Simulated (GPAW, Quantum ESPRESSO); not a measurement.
# Near-edge structure at the O K edge of Ca3SnO (Pm-3m), part 2 of 4

Do two independent programs agree on the O K edge of Ca3SnO (Pm-3m)? The same cell and functional are run with XSpectra and with GPAW.

Quantum ESPRESSO 7.5 and GPAW 26.7.0; core-hole supercells, plane-wave PAW LDA.

So far. Step 2 (The field without a hole (Quantum ESPRESSO)): The mesh shows no gap, so the system is treated as a metal and the core electron is put at the Fermi level (neutral cell). Step 3 (Spectrum without a core hole, O atom 5 (Quantum …): Main maxima below 24 eV (height): 2.0 eV (1.33), 3.1 eV (1.28), 5.6 eV (2.58), 7.9 eV (1.63), 15.1 eV (0.93) and 21.0 eV (1.08). A K edge sees empty p states on the absorber.

### Step 6. The atom with a core hole (Quantum ESPRESSO)

Level of this step: all-electron atom with a core hole and its PAW potential, LDA, scalar-relativistic (Quantum ESPRESSO).

The frozen core must hold the hole, so the absorber gets a data set of its own.

Contents of O.lda-n-kjpaw-1sch.ld1.in:

```
&input
   title='O', zed=8., rel=1, iswitch=3, dft='PZ',
   config='1s1 2s2 2p5'
/
&inputp
   file_pseudopw='O.lda-n-kjpaw-1sch.UPF', author='',
   lpaw=.true.,
   pseudotype=3,
   lloc=-1,
   rcloc=1.1,
   which_augfun='PSQ',
   rmatch_augfun_nc=.true.,
   nlcc=.true.,
   new_core_ps=.true.,
   rcore=0.7,
   tm=.true.,
   zval=7,
   lgipaw_reconstruction=.true., use_paw_as_gipaw=.true.
/
4
2S  1  0  2.00  0.00  1.00  1.30  0.0
2S  1  0  0.00  1.00  1.00  1.30  0.0
2P  2  1  5.00  0.00  0.90  1.35  0.0
2P  2  1  0.00  0.05  0.90  1.35  0.0
```

Command:

```sh
$ ld1.x < O.lda-n-kjpaw-1sch.ld1.in > O.lda-n-kjpaw-1sch.ld1.out
```

The log of the run:

```text
     [... banner and references ...]
PAW data will be used for GIPAW calculation
     --------------------------- All-electron run ----------------------------

     O
     scalar relativistic calculation

     atomic number is  8.00
     dft =PZ   lsd =0 sic =0 latt =0  beta=0.20 tr2=1.0E-14
     Exchange-correlation= PZ
                           (   1   1   0   0   0   0   0)
     mesh =1095 r(mesh) =  99.04343 a.u. xmin = -7.00 dx = 0.01250
     1 Ry =  13.60569312 eV, c = 137.03599908

     n l     nl                  e(Ry)          e(Ha)          e(eV)
     1 0     1S 1( 1.00)       -41.9355       -20.9678      -570.5619
     2 0     2S 1( 2.00)        -1.9275        -0.9637       -26.2246
     2 1     2P 1( 5.00)        -0.8665        -0.4332       -11.7888

     final scf error:  4.0E-15 reached in  24 iterations

     Etot =    -110.050736 Ry,     -55.025368 Ha,   -1497.316544 eV

     Ekin =     109.503055 Ry,      54.751527 Ha,    1489.864957 eV
     Encl =    -270.735536 Ry,    -135.367768 Ha,   -3683.544616 eV
     Eh   =      63.959833 Ry,      31.979916 Ha,     870.217855 eV
     Exc  =     -12.778088 Ry,      -6.389044 Ha,    -173.854739 eV

     normalization and overlap integrals

     s(1S/1S) =  1.000000  <r> =   0.1934  <r2> =    0.0503  r(max) =   0.1266
     s(1S/2S) = -0.000240
     s(2S/2S) =  1.000000  <r> =   1.0741  <r2> =    1.4086  r(max) =   0.8151
     s(2P/2P) =  1.000000  <r> =   1.0981  <r2> =    1.6070  r(max) =   0.7104

     ------------------------ End of All-electron run ------------------------

     --------------------- Generating PAW atomic setup --------------------

      Generating local potential from pseudized AE potential:
      Matching radius rcloc =   1.1000

[...]
(   1   1   0   0   0   0   0)
     mesh =1095 r(mesh) =  99.04343 a.u. xmin = -7.00 dx = 0.01250
     1 Ry =  13.60569312 eV, c = 137.03599908

     n l     nl                  e(Ry)          e(Ha)          e(eV)
[...]
final scf error:  4.0E-15 reached in  24 iterations

     Etot =    -110.050736 Ry,     -55.025368 Ha,   -1497.316544 eV

     Ekin =     109.503055 Ry,      54.751527 Ha,    1489.864957 eV
     Encl =    -270.735536 Ry,    -135.367768 Ha,   -3683.544616 eV
     Eh   =      63.959833 Ry,      31.979916 Ha,     870.217855 eV
     Exc  =     -12.778088 Ry,      -6.389044 Ha,    -173.854739 eV

     normalization and overlap integrals

     s(1S/1S) =  1.000000  <r> =   0.1934  <r2> =    0.0503  r(max) =   0.1266
     s(1S/2S) = -0.000240
     s(2S/2S) =  1.000000  <r> =   1.0741  <r2> =    1.4086  r(max) =   0.8151
     s(2P/2P) =  1.000000  <r> =   1.0981  <r2> =    1.6070  r(max) =   0.7104

     ------------------------ End of All-electron run ------------------------

     ---------------------- Testing the pseudopotential ----------------------

     O
     scalar relativistic calculation

     atomic number is  8.00   valence charge is  7.00
     dft = SLA  PZ   NOGX NOGC   lsd =0 sic =0 latt =0  beta=0.20 tr2=1.0E-14
     mesh =1095 r(mesh) =  99.04343 xmin = -7.00 dx = 0.01250

     n l     nl             e AE (Ry)        e PS (Ry)    De AE-PS (Ry)
     1 0     2S   1( 2.00)       -1.92747       -1.92748        0.00000
     2 1     2P   1( 5.00)       -0.86646       -0.86647        0.00001

     eps = 5.7E-18  iter =  4

     Etot =    -110.050736 Ry,     -55.025368 Ha,   -1497.316544 eV
     Etotps =   -50.907907 Ry,     -25.453954 Ha,    -692.637362 eV

     Ekin =      48.297585 Ry,      24.148792 Ha,     657.122117 eV
     Encl =    -128.150435 Ry,     -64.075217 Ha,   -1743.575486 eV
     Ehrt =      41.723026 Ry,      20.861513 Ha,     567.670689 eV
     Ecxc =     -12.778083 Ry,      -6.389042 Ha,    -173.854681 eV
     (Ecc =      -0.066544 Ry,      -0.033272 Ha,      -0.905381 eV)

     ---------------------- End of pseudopotential test ----------------------
```

Wall time 0.67 s (1 MPI rank of Arm Neoverse V1, shared host); peak memory 0.12 GiB.

Removing the core electron and adding it to the valence shell costs the free atom 530.6 eV.

### Step 7. Supercell with XCH, O atom 5 (Quantum ESPRESSO)

The holes are 6.8 Å apart. The excited electron is kept in the cell, where it fills the lowest empty states and screens the hole.

Contents of scf.in:

```
&control
   calculation='scf', prefix='x', pseudo_dir='../pp', outdir='tmp', tprnfor=.true.
/
&system
   ibrav=0, nat=10, ntyp=4, nbnd=63
   ecutwfc=50, ecutrho=360
   occupations='smearing', smearing='mv', degauss=0.015
/
&electrons
   conv_thr=1.0e-07, electron_maxstep=120
   mixing_beta=0.5
/
ATOMIC_SPECIES
Sn 1.0 Sn.lda-dn-kjpaw.UPF
Ca 1.0 Ca.lda-spn-kjpaw.UPF
O0 1.0 O.lda-n-kjpaw-1sch.UPF
O 1.0 O.lda-n-kjpaw.UPF
CELL_PARAMETERS angstrom
  4.83400000 0.00000000 4.83400000
  0.00000000 4.83400000 4.83400000
  0.00000000 -4.83400000 4.83400000
ATOMIC_POSITIONS crystal
Sn   0.00000000 0.00000000 0.00000000
Sn   0.00000000 0.50000000 0.50000000
Ca   0.50000000 0.00000000 0.50000000
Ca   0.50000000 0.50000000 0.00000000
Ca   0.50000000 0.00000000 0.00000000
Ca   0.50000000 0.50000000 0.50000000
Ca   0.00000000 0.50000000 0.00000000
Ca   0.00000000 0.00000000 0.50000000
O0   0.50000000 0.25000000 0.75000000
O    0.50000000 0.75000000 0.25000000
K_POINTS automatic
5 5 5 0 0 0
```

Command:

```sh
$ OMP_NUM_THREADS=1 mpirun --oversubscribe --bind-to none -np 4 pw.x -nk 4 -in scf.in > scf.out
```

The log of the run:

```text
     [... banner and references ...]
[banner, memory and clock lines left out]
using ibrav=0 with symmetry is DISCOURAGED, use correct ibrav instead

     G-vector sticks info

     bravais-lattice index     =            0
     lattice parameter (alat)  =      12.9188  a.u.
     unit-cell volume          =    1524.5671 (a.u.)^3
     number of atoms/cell      =           10
     number of atomic types    =            4
     number of electrons       =       101.00
     number of Kohn-Sham states=           63
     kinetic-energy cutoff     =      50.0000  Ry
     charge density cutoff     =     360.0000  Ry
     scf convergence threshold =      1.0E-07
     mixing beta               =       0.5000
     number of iterations used =            8  plain     mixing
     Exchange-correlation= SLA  PZ   NOGX NOGC
                           (   1   1   0   0   0   0   0)

     celldm(1)=  12.918751  celldm(2)=   0.000000  celldm(3)=   0.000000
     celldm(4)=   0.000000  celldm(5)=   0.000000  celldm(6)=   0.000000

     crystal axes: (cart. coord. in units of alat)
               a(1) = (   0.707107   0.000000   0.707107 )
               a(2) = (   0.000000   0.707107   0.707107 )
               a(3) = (   0.000000  -0.707107   0.707107 )

     reciprocal axes: (cart. coord. in units 2 pi/alat)
               b(1) = (  1.414214  0.000000 -0.000000 )
               b(2) = ( -0.707107  0.707107  0.707107 )
               b(3) = ( -0.707107 -0.707107  0.707107 )

     PseudoPot. #1 for Sn:     Pseudo is Projector augmented-wave + core cor, Zval = 14.0

     PseudoPot. #2 for Ca:     Pseudo is Projector augmented-wave + core cor, Zval = 10.0

[...]
End of self-consistent calculation

          k = 0.0000 0.0000 0.0000 (  9185 PWs)   bands (ev):

   -31.7847 -31.7214 -31.7214 -31.7214 -31.6922 -31.6922 -15.1432 -13.3013
   -13.3013 -13.3013 -13.1537 -13.1537 -13.1537 -12.9465 -12.9465 -12.9465
   -12.9446 -12.9446 -12.8784 -12.8784 -12.8784 -12.8416 -12.8245 -12.8245
   -12.8245 -11.1525 -11.1525 -11.1525 -11.1512 -11.1512 -11.1512 -11.1434
   -11.1434 -11.1370 -11.1370  -8.7757  -0.1160  -0.1160  -0.1160   1.6316
     2.5909   4.4957   4.4957   4.4957   7.7012   7.7012   7.7012   9.1817
     9.1817   9.1817   9.1851   9.1851   9.7557   9.7557   9.7557   9.8975
     9.8975   9.8975  10.7248  11.7197  11.7197  11.7197  12.7789

     [... bands of 9 further k-points ...]

     the Fermi energy is     9.9543 ev

!    total energy              =   -1736.68163690 Ry
     total all-electron energy =    -33094.247476 Ry
     estimated scf accuracy    <       0.00000001 Ry
     smearing contrib. (-TS)   =      -0.00274191 Ry
     internal energy E=F+TS    =   -1736.67889499 Ry

     The total energy is F=E-TS. E is the sum of the following terms:
     one-electron contribution =    -297.93481888 Ry
     hartree contribution      =     198.73522163 Ry
     xc contribution           =    -183.61739516 Ry
     ewald contribution        =    -558.25441716 Ry
     one-center paw contrib.   =    -895.60748542 Ry

     convergence has been achieved in  13 iterations

     Forces acting on atoms (cartesian axes, Ry/au):

     atom    1 type  1   force =     0.00000000    0.00000000    0.00000000
     atom    2 type  1   force =    -0.00000000   -0.00000000    0.00000000
     atom    3 type  2   force =     0.00000000   -0.00000000   -0.03519226
[...]
atom    9 type  3   force =     0.00000000   -0.00000000    0.00000000
     atom   10 type  4   force =    -0.00000000   -0.00000000   -0.00000000

     Total force =     0.086203     Total SCF correction =     0.000611

     XML data file, charge density, pseudopotentials, collected wavefunctions
```

Wall time 89 s (4 MPI ranks); peak memory 0.36 GiB; 5.9 min of CPU time.

Energy with the hole: -450270.175 eV, cores included.

### Step 8. Spectrum with XCH, O atom 5 (Quantum ESPRESSO)

The Lanczos recursion gives the spectrum without computing empty bands; each polarisation needs a run of its own on the full k mesh. xe0 is set between filled and empty states, and states below it are cut, here at the Fermi level, which holds the excited electron. The file of filecore holds the core orbital, taken from the hole-free data set.

Contents of xspectra.in:

```
&input_xspectra
   calculation='xanes_dipole', edge='K'
   prefix='x', outdir='tmp', xiabs=3, xe0=9.9543
   xonly_plot=.false., x_save_file='xanes.sav'
   xniter=3000, xcheck_conv=20, xerror=0.005
   xcoordcrys=.false., xepsilon(1)=1, xepsilon(2)=0, xepsilon(3)=0
/
&plot
   xnepoint=413, xemin=-10, xemax=45, terminator=.true., cut_occ_states=.true.
   xgamma=0.4
/
&pseudos
   filecore='../O.wfc'
/
&cut_occ
   cut_desmooth=0.1, cut_stepl=0.05, cut_stepu=0.05, cut_ierror=1e-5
/
6 6 6 0 0 0
```

Command:

```sh
$ OMP_NUM_THREADS=1 mpirun --oversubscribe --bind-to none -np 4 xspectra.x -nk 4 -in xspectra.in > xspectra.out
```

The log of the run:

```text
     [... banner and references ...]
Reading input_file

     calculation: xanes_dipole

     xepsilon  [cartesian coordinates]:   1.000000   0.000000   0.000000

     xonly_plot: FALSE
        => complete calculation: Lanczos + spectrum plot

     filecore (core-wavefunction file): ../O.wfc

     main plot parameters:
        cut_occ_states: TRUE
        gamma_mode:  constant
        -> using xgamma [eV]:  0.40
        xemin [eV]: -10.00
        xemax [eV]:  45.00
        xnepoint:  413
        xe0 [eV]:   9.954300 (energy zero read in input file)

     WARNING: variable ef_r is obsolete

                      Reading SCF save directory: x.save

     tmp/x.save/

     Exchange-correlation= PZ
                           (   1   1   0   0   0   0   0)

     G-vector sticks info

                           Getting the Fermi energy

     From SCF save directory:
        ehomo [eV]:   10.3184 (highest occupied level)
        elumo [eV]:   10.3218 (lowest occupied level)
        ef    [eV]:   10.3184

     -> ef (in eV) will be written in x_save_file

                           Energy zero of the spectrum

     -> ef will NOT be used as energy zero of the spectrum
       (because xe0 read in input file)

     G-vector sticks info

     bravais-lattice index     =            0
     lattice parameter (alat)  =      12.9188  a.u.
     unit-cell volume          =    1524.5671 (a.u.)^3
     number of atoms/cell      =           10
     number of atomic types    =            4
     number of electrons       =       101.00
     number of Kohn-Sham states=           63
     kinetic-energy cutoff     =      50.0000  Ry
     charge density cutoff     =     360.0000  Ry
     Exchange-correlation= PZ
                           (   1   1   0   0   0   0   0)

     celldm(1)=  12.918751  celldm(2)=   0.000000  celldm(3)=   0.000000
     celldm(4)=   0.000000  celldm(5)=   0.000000  celldm(6)=   0.000000

     crystal axes: (cart. coord. in units of alat)
               a(1) = (   0.707107   0.000000   0.707107 )
               a(2) = (   0.000000   0.707107   0.707107 )
               a(3) = (   0.000000  -0.707107   0.707107 )

     reciprocal axes: (cart. coord. in units 2 pi/alat)
               b(1) = (  1.414214  0.000000 -0.000000 )
               b(2) = ( -0.707107  0.707107  0.707107 )
               b(3) = ( -0.707107 -0.707107  0.707107 )

     PseudoPot. #1 for Sn:     Pseudo is Projector augmented-wave + core cor, Zval = 14.0

     PseudoPot. #2 for Ca:     Pseudo is Projector augmented-wave + core cor, Zval = 10.0

     ../pp/O.lda-n-kjpaw-1sch.UPF
     Pseudo is Projector augmented-wave + core cor, Zval =  7.0
     Shape of augmentation charge: PSQ
     Using radial grid of 1095 points,  4 beta functions with:
                l(1) =   0
                l(2) =   0
                l(3) =   1
                l(4) =   1
     Q(r) pseudized with 0 coefficients

     ../pp/O.lda-n-kjpaw.UPF
     Pseudo is Projector augmented-wave + core cor, Zval =  6.0
     Shape of augmentation charge: PSQ
     Using radial grid of 1095 points,  4 beta functions with:
                l(1) =   0
                l(2) =   0
                l(3) =   1
                l(4) =   1
     Q(r) pseudized with 0 coefficients

     atomic species   valence    mass     pseudopotential
     Sn               14.00     1.00000     Sn( 1.00)
     Ca               10.00     1.00000     Ca( 1.00)
     O0                7.00     1.00000     O ( 1.00)
     O                 6.00     1.00000     O ( 1.00)

     48 Sym. Ops., with inversion, found

   Cartesian axes

     site n.     atom                  positions (alat units)
         1        Sn     tau(   1) = (   0.0000000   0.0000000   0.0000000  )
         2        Sn     tau(   2) = (   0.0000000   0.0000000   0.7071068  )
         3        Ca     tau(   3) = (   0.3535534  -0.3535534   0.7071068  )
         4        Ca     tau(   4) = (   0.3535534   0.3535534   0.7071068  )
         5        Ca     tau(   5) = (   0.3535534   0.0000000   0.3535534  )
         6        Ca     tau(   6) = (   0.3535534   0.0000000   1.0606602  )
         7        Ca     tau(   7) = (   0.0000000   0.3535534   0.3535534  )
         8        Ca     tau(   8) = (   0.0000000  -0.3535534   0.3535534  )
         9        O0     tau(   9) = (   0.3535534  -0.3535534   1.0606602  )
        10        O      tau(  10) = (   0.3535534   0.3535534   1.0606602  )

     number of k points=   216  Marzari-Vanderbilt smearing, width (Ry)=  0.0150

     Number of k-points >= 100: set verbosity='high' to print them.

     Dense  grid:   175551 G-vectors     FFT dimensions: (  80,  80,  80)

     Smooth grid:    72497 G-vectors     FFT dimensions: (  60,  60,  60)

     The potential is recalculated from file :
     tmp/x.save/charge-density

     Starting wfcs are   74 atomic wfcs
     Checking if some PAW data can be deallocated...

               Reading core wavefunction file for the absorbing atom

     ../O.wfc successfully read

                              Attributing the PAW radii
                     for the absorbing atom [units: Bohr radius]

        PAW proj 1: r_paw(l= 0)= 1.95  (1.5*r_cut)
        PAW proj 2: r_paw(l= 0)= 1.95  (1.5*r_cut)
        PAW proj 3: r_paw(l= 1)= 2.03  (1.5*r_cut)
        PAW proj 4: r_paw(l= 1)= 2.03  (1.5*r_cut)

        NB: The calculation will not necessary use all these r_paw values.
            - For a edge in the electric-dipole approximation,
              only the r_paw(l=1) values are used.
            - For a K edge in the electric-quadrupole approximation,
              only the r_paw(l=2) values are used.

            - For a L2 or L3 edge in the electric-quadrupole approximation,

              all projectors (s, p and d) are used.

                          Starting XANES calculation
                     in the electric dipole approximation

     Method of calculation based on the Lanczos recursion algorithm
        - STEP 1: Construction of a kpoint-dependent Lanczos basis,
          in which the Hamiltonian is tridiagonal (each 'iter'
          corresponds to the calculation of one more Lanczos vector)
        - STEP 2: Calculation of the cross-section as a continued fraction
          averaged over the k-points.

     ... Begin STEP 1 ...

        Radial transition matrix element(s) used in the calculation of the
        initial vector of the Lanczos basis (|tilde{phi}_abs> normalized)
        | For PAW proj. (l=1) #1: radial matrix element =   0.161351071
        | For PAW proj. (l=1) #2: radial matrix element =   0.207521030

NB: the    54 k-point are not all listed below because npool=  4
        |-------------------------------------------------------------
        ! k-point #     1:  ( 0.0000,  0.0000,  0.0000),  0.0093,   1
        |-------------------------------------------------------------
 okvan= T
        |   Norm of the initial Lanczos vector: 0.11109316E+00
        |   Estimated error at iter     20:   1.00522908
        |   Estimated error at iter     40:   0.46127330
        |   Estimated error at iter     60:   0.22441430
        |   Estimated error at iter     80:   0.16667134
        |   Estimated error at iter    100:   0.03627562
[...]
!   => CONVERGED at iter    200 with error=  0.00000826
        |-------------------------------------------------------------
        ! k-point #     2:  (-0.1179, -0.1179,  0.1179),  0.0093,   1
        |-------------------------------------------------------------
 okvan= T
        |   Norm of the initial Lanczos vector: 0.11107201E+00
[...]
!   => CONVERGED at iter    440 with error=  0.00296407
        |-------------------------------------------------------------
     [... 51 further k-points ...]
        ! k-point #    54:  (-0.5893, -0.3536,  0.8250),  0.0093,   1
        |-------------------------------------------------------------
 okvan= T
        |   Norm of the initial Lanczos vector: 0.11107457E+00
[...]
|   Estimated error at iter    420:   0.00847091
        |   Estimated error at iter    440:   0.00573287
        |   Estimated error at iter    460:   0.00517862
        !   => CONVERGED at iter    480 with error=  0.00319331

     Results of STEP 1 successfully written in x_save_file
     x_save_file name:
     ->  xanes.sav
     x_save_file version:  2

     ... End STEP 1 ...

     ... Begin STEP 2 ...

     The spectrum is calculated using the following parameters:
        xe0 [eV]:    9.9543
        the occupied states are elimintate from the spectrum
        xemin [eV]: -10.00
        xemax [eV]:  45.00
        xnepoint:  413
        constant broadening parameter [eV]:    0.400
        Core level energy [eV]:  -543.1
         (from electron binding energy of neutral atoms in X-ray data booklet)

     Cross-section successfully written in xanes.dat

     ... End STEP 2 ...

                                END JOB XSpectra
```

It took 4.6 min on 4 MPI ranks; peak memory 0.25 GiB; 18 min of CPU time.

The O K spectrum, O atom 5, excited-electron core hole (neutral cell) (energy from the energy zero of the input (xe0, at the border of filled and empty states); intensity scaled to a mean of 1 over the first 20 eV; the points at xe0, where the cut of filled states can leave a spike, are interpolated):

```
E (eV)  intensity
  -2.0       0.09
  -1.0       0.19
   0.0       0.92
   1.0       1.60
   2.0       1.29
   3.0       1.41
   4.0       2.29
   5.0       1.50
   6.0       0.84
   7.0       0.99
   8.0       0.58
   9.0       0.52
  10.0       0.58
  11.0       0.59
  12.0       0.69
  13.0       0.95
  14.0       0.94
  15.0       0.84
  16.0       0.85
  17.0       0.78
  18.0       0.75
  19.0       0.88
  20.0       1.14
  21.0       0.87
  22.0       0.82
  23.0       0.86
  24.0       0.62
  25.0       0.76
  26.0       0.75
  27.0       0.68
  28.0       0.81
  29.0       0.84
  30.0       0.78
  31.0       0.75
  32.0       0.66
```

Main maxima below 24 eV (height): 0.8 eV (1.62), 3.8 eV (2.40), 6.6 eV (1.17), 13.1 eV (0.98), 14.4 eV (0.96) and 19.8 eV (1.23). 

The total-energy difference is 534.97 eV. One term is added: -8.83 eV, since the hole is spin-paired here and a spin-polarised one costs that much less in the free atom (computed apart). The photon energy is then 526.14 eV. The functional leaves an error in such absolute values: in the free atom LDA prices this hole 4.1 eV below PBE (computed apart), and PBE is itself good to a few eV.

(Part 2 of 4 ends here.)

[Banner, clock and machine lines of the logs are left out without a mark of their own.]

[Logs are printed without paths, hosts, clocks, repeated set-up lines and the standing remarks that a program may print on its own settings, such as how far it seeks lower states.]

[Hosts, paths, dates, database ids (printed as entryN), source tags and the programs' standing remarks are cut or masked in the printed files.]

[Lists of maxima count a maximum above −3 eV only where it reaches 4 % of the highest in the window and stands out from its surroundings by 2 % of it (1.5 % where it reaches 55 %); shoulders and weaker maxima are passed over, and of the rest the first, up to two pre-edge ones and the few strongest are named.]
